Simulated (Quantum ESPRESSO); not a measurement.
# ZrO2 (Cubic zirconia): a mode Grüneisen parameter, worked out

Aim: the Grüneisen parameter and the pressure coefficient of an optical mode of ZrO2 (Cubic zirconia).

Main program and level: Quantum ESPRESSO 7.5; DFT PBE, scalar-relativistic, plane waves, GBRV ultrasoft pseudopotentials.

The database entry behind the starting cell differs from later determinations by our own check (about 0.5 % short), so it need not match the best structure at ambient conditions.

**1. Set-up**

The structure is cubic, space group Fm-3m (No. 225). The conventional cell has a = 5.117 Å, b = 5.117 Å, c = 5.117 Å, α = 90.00°, β = 90.00°, γ = 90.00°. Nearest to Zr lie 8 O at 2.22 Å. Nearest to O lie 4 Zr at 2.22 Å. Farther neighbours and most contacts between anions are not listed.

As a file:

```xyz
3
Lattice="-2.5584 0.0000 2.5584 0.0000 2.5584 2.5584 -2.5584 2.5584 0.0000" Properties=species:S:1:pos:R:3 pbc="T T T"
Zr    0.0000    0.0000    0.0000
O    -3.8376    3.8376    3.8376
O    -1.2792    1.2792    1.2792
```

This is the cell after its relaxation at this level of theory, not the database cell from which that began.

**2. Runs at several volumes**

The relaxed cell is scaled uniformly; in this structure symmetry fixes all atoms, so nothing has to be relaxed anew. Each volume gets a ground state and a response at Γ. The mode followed is the highest one without the macroscopic field, of symmetry T2g; longitudinal polar modes lie higher. Cutoff 55 Ry, k mesh 8×8×8.

From the response at V/V₀ = 0.94:

What it wrote:

```text
[banners, grids, parts of the stress and lines that vanish by symmetry left out]
Program PHONON v.7.5
     Reading xml data from directory:

[...]
Exchange-correlation= PBE
                           (   1   4   3   4   0   0   0)
[...]
kinetic-energy cut-off    =      55.0000  Ry
     charge density cut-off    =     440.0000  Ry
     convergence threshold     =      1.0E-18
[...]
Exchange-correlation= PBE
                           (   1   4   3   4   0   0   0)
[...]
q = (   0.0000000   0.0000000   0.0000000 )
     49 Sym.Ops. (with q -> -q+G )
     G cutoff =  499.9618  (  33079 G-vectors)     FFT grid: ( 45, 45, 45)
     G cutoff =  249.9809  (  11647 G-vectors)  smooth grid: ( 32, 32, 32)
     number of k points=    29
[...]
Mode symmetry, O_h (m-3m)  point group:
[...]
Dielectric constant
[...]
End of electric fields calculation
          Dielectric constant in cartesian axis
          (       5.730536389      -0.000000000      -0.000000000 )
          (      -0.000000000       5.730536389       0.000000000 )
          (      -0.000000000       0.000000000       5.730536389 )
          Effective charges (d Force / dE) in cartesian axis without acoustic sum rule applied (asr)
           atom    1  Zr    Mean Z*:        5.76547
      Ex  (        5.76547        0.00000        0.00000 )
      Ey  (        0.00000        5.76547       -0.00000 )
      Ez  (        0.00000       -0.00000        5.76547 )
           atom    2  O     Mean Z*:       -2.88207
      Ex  (       -2.88207       -0.00000       -0.00000 )
      Ey  (       -0.00000       -2.88207        0.00000 )
      Ez  (       -0.00000        0.00000       -2.88207 )
           atom    3  O     Mean Z*:       -2.88207
      Ex  (       -2.88207        0.00000       -0.00000 )
      Ey  (       -0.00000       -2.88207        0.00000 )
      Ez  (       -0.00000        0.00000       -2.88207 )
          Effective charges Sum: Mean:        0.00133
[...]
Effective charges (d Force / dE) in cartesian axis with asr applied:
           atom    1  Zr    Mean Z*:        5.76503
[...]
atom    2  O     Mean Z*:       -2.88252
[...]
atom    3  O     Mean Z*:       -2.88252
[...]
Representation #   1 modes #   1   2   3
[...]
End of self-consistent calculation
     Convergence has been achieved
     Representation #   2 modes #   4   5   6
[...]
End of self-consistent calculation
     Convergence has been achieved
     Representation #   3 modes #   7   8   9
[...]
End of self-consistent calculation
     Convergence has been achieved
[...]
Dielectric constant in cartesian axis
          (       5.730536389      -0.000000000      -0.000000000 )
          (      -0.000000000       5.730536389       0.000000000 )
          (      -0.000000000       0.000000000       5.730536389 )
          Effective charges (d Force / dE) in cartesian axis without acoustic sum rule applied (asr)
           atom    1  Zr    Mean Z*:        5.76547
      Ex  (        5.76547        0.00000        0.00000 )
      Ey  (        0.00000        5.76547       -0.00000 )
      Ez  (        0.00000       -0.00000        5.76547 )
           atom    2  O     Mean Z*:       -2.88207
      Ex  (       -2.88207       -0.00000       -0.00000 )
      Ey  (       -0.00000       -2.88207        0.00000 )
      Ez  (       -0.00000        0.00000       -2.88207 )
           atom    3  O     Mean Z*:       -2.88207
      Ex  (       -2.88207        0.00000       -0.00000 )
      Ey  (       -0.00000       -2.88207        0.00000 )
      Ez  (       -0.00000        0.00000       -2.88207 )
          Effective charges Sum: Mean:        0.00133
[...]
Effective charges (d Force / dE) in cartesian axis with asr applied:
           atom    1  Zr    Mean Z*:        5.76503
[...]
atom    2  O     Mean Z*:       -2.88252
[...]
atom    3  O     Mean Z*:       -2.88252
[...]
q = (    0.000000000   0.000000000   0.000000000 )
[...]
freq (    1) =       0.051819 [THz] =       1.728489 [cm-1]
     freq (    2) =       0.051819 [THz] =       1.728489 [cm-1]
     freq (    3) =       0.051819 [THz] =       1.728489 [cm-1]
     freq (    4) =       8.597729 [THz] =     286.789382 [cm-1]
     freq (    5) =       8.597729 [THz] =     286.789382 [cm-1]
     freq (    6) =       8.597729 [THz] =     286.789382 [cm-1]
     freq (    7) =      18.071218 [THz] =     602.790956 [cm-1]
     freq (    8) =      18.071218 [THz] =     602.790956 [cm-1]
     freq (    9) =      18.071218 [THz] =     602.790956 [cm-1]
[...]
Mode symmetry, O_h (m-3m)  point group:
     freq (   1-   3) =          1.7  [cm-1]   --> T_1u G_15  G_4- I
     freq (   4-   6) =        286.8  [cm-1]   --> T_1u G_15  G_4- I
     freq (   7-   9) =        602.8  [cm-1]   --> T_2g G_25' G_5+ R

   JOB DONE.
```

One volume, V/V₀ = 1.03, is held back as a test.

| V/V₀ | volume (Å³/atom) | pressure (GPa) | ω (cm⁻¹) |
| --- | --- | --- | --- |
| 0.94 | 10.494 | 16.46 | 602.79 |
| 0.97 | 10.829 | 7.49 | 575.59 |
| 1 | 11.164 | -0.18 | 550.05 |
| 1.03 | 11.499 | -6.73 | held back |
| 1.06 | 11.833 | -12.34 | 503.19 |

**3. The fit**

The mode Grüneisen parameter is γ = −d ln ω / d ln V.

| ln(V/V₀) | ln ω |
| --- | --- |
| -0.0619 | 6.4016 |
| -0.0305 | 6.3554 |
| 0.0000 | 6.3100 |
| 0.0583 | 6.2210 |

A straight line through these points has the slope -1.505, so γ = 1.50; at V/V₀ = 1.03 it predicts ω = exp(6.3092 − 0.0445) = 525.68 cm⁻¹.

A parabola of pressure against ln V through V/V₀ = 0.97, 1 and 1.03 gives the bulk modulus B = −dP/d ln V = 236 GPa at V₀. With ω₀ from the fitted line the pressure coefficient follows as dω/dP = γ ω₀ / B = 1.50 × 549.6 / 236 = 3.50 cm⁻¹/GPa.

**4. The run that was held back**

What it wrote:

```text
[banners, grids, parts of the stress and lines that vanish by symmetry left out]
[banner, memory and clock lines left out]
Program PHONON v.7.5

[...]
Exchange-correlation= PBE
                           (   1   4   3   4   0   0   0)
[...]
kinetic-energy cut-off    =      55.0000  Ry
     charge density cut-off    =     440.0000  Ry
     convergence threshold     =      1.0E-18
[...]
Exchange-correlation= PBE
                           (   1   4   3   4   0   0   0)
[...]
q = (   0.0000000   0.0000000   0.0000000 )
     49 Sym.Ops. (with q -> -q+G )
     G cutoff =  531.3856  (  36085 G-vectors)     FFT grid: ( 48, 48, 48)
     G cutoff =  265.6928  (  12891 G-vectors)  smooth grid: ( 36, 36, 36)
     number of k points=    29
[...]
Mode symmetry, O_h (m-3m)  point group:
[...]
Dielectric constant
[...]
End of electric fields calculation
          Dielectric constant in cartesian axis
          (       5.853273032      -0.000000000      -0.000000000 )
          (      -0.000000000       5.853273032       0.000000000 )
          (      -0.000000000       0.000000000       5.853273032 )
          Effective charges (d Force / dE) in cartesian axis without acoustic sum rule applied (asr)
           atom    1  Zr    Mean Z*:        5.74970
      Ex  (        5.74970       -0.00000       -0.00000 )
      Ey  (       -0.00000        5.74970       -0.00000 )
      Ez  (       -0.00000       -0.00000        5.74970 )
           atom    2  O     Mean Z*:       -2.87419
      Ex  (       -2.87419       -0.00000       -0.00000 )
[...]
(      -0.000000000       0.000000000       5.853273032 )
          Effective charges (d Force / dE) in cartesian axis without acoustic sum rule applied (asr)
           atom    1  Zr    Mean Z*:        5.74970
      Ex  (        5.74970       -0.00000       -0.00000 )
      Ey  (       -0.00000        5.74970       -0.00000 )
      Ez  (       -0.00000       -0.00000        5.74970 )
           atom    2  O     Mean Z*:       -2.87419
      Ex  (       -2.87419       -0.00000       -0.00000 )
      Ey  (       -0.00000       -2.87419        0.00000 )
      Ez  (       -0.00000        0.00000       -2.87419 )
           atom    3  O     Mean Z*:       -2.87419
      Ex  (       -2.87419       -0.00000       -0.00000 )
      Ey  (       -0.00000       -2.87419        0.00000 )
      Ez  (       -0.00000        0.00000       -2.87419 )
          Effective charges Sum: Mean:        0.00132
[...]
Effective charges (d Force / dE) in cartesian axis with asr applied:
           atom    1  Zr    Mean Z*:        5.74926
[...]
atom    2  O     Mean Z*:       -2.87463
[...]
atom    3  O     Mean Z*:       -2.87463
[...]
q = (    0.000000000   0.000000000   0.000000000 )
[...]
freq (    1) =      -0.030813 [THz] =      -1.027815 [cm-1]
     freq (    2) =      -0.030813 [THz] =      -1.027815 [cm-1]
     freq (    3) =      -0.030813 [THz] =      -1.027815 [cm-1]
     freq (    4) =       5.459064 [THz] =     182.094776 [cm-1]
     freq (    5) =       5.459064 [THz] =     182.094776 [cm-1]
     freq (    6) =       5.459064 [THz] =     182.094776 [cm-1]
     freq (    7) =      15.767122 [THz] =     525.934576 [cm-1]
     freq (    8) =      15.767122 [THz] =     525.934576 [cm-1]
     freq (    9) =      15.767122 [THz] =     525.934576 [cm-1]
[...]
Mode symmetry, O_h (m-3m)  point group:
     freq (   1-   3) =         -1.0  [cm-1]   --> T_1u G_15  G_4- I
     freq (   4-   6) =        182.1  [cm-1]   --> T_1u G_15  G_4- I
     freq (   7-   9) =        525.9  [cm-1]   --> T_2g G_25' G_5+ R
```

It gives 525.93 cm⁻¹ against the predicted 525.68 cm⁻¹, a miss of 0.2 cm⁻¹.

**5. Summary of results**

| Item | Value |
| --- | --- |
| mode Grüneisen parameter | 1.505 |
| bulk modulus | 236 GPa |
| pressure coefficient | 3.50 cm⁻¹/GPa |

The highest optical mode of ZrO2 (Cubic zirconia) without the LO-TO term stiffens by 3.50 cm⁻¹ a GPa near the relaxed volume, with γ = 1.50. The power law meets all 5 runs within 0.09 %; between neighbouring volumes γ runs from 1.47 to 1.54. Such a coefficient turns a measured shift of this mode into a hydrostatic stress; uniaxial or biaxial stress splits the mode and needs deformation potentials. These are harmonic values at zero temperature for the structure held cubic, which a run at Γ can't show to be stable; the bulk modulus rests on three points.

Measured cost of this study's runs, whether or not they are used above (PBE, ZrO2, 3 atoms, k-mesh 8×8×8, cutoff 55 Ry), all on 4 MPI ranks of Arm Neoverse V2, shared host:

| program | run | runs | wall time |
| --- | --- | --- | --- |
| Quantum ESPRESSO's pw.x | SCF | 5 | 5.3 to 7.9 s each |
| Quantum ESPRESSO's ph.x | phonons by linear response | 5 | 80 s to 2.3 min each |

Each time is that of one step. Some steps read the files of earlier runs, which need not all be listed here.

[Host names and launcher messages were left out of these logs when they were recorded.]

[Logs are printed without paths, hosts, clocks, repeated set-up lines and the standing remarks that a program may print on its own settings, such as how far it seeks lower states.]

[Hosts, paths, dates, database ids (printed as entryN), source tags and the programs' standing remarks are cut or masked in the printed files.]
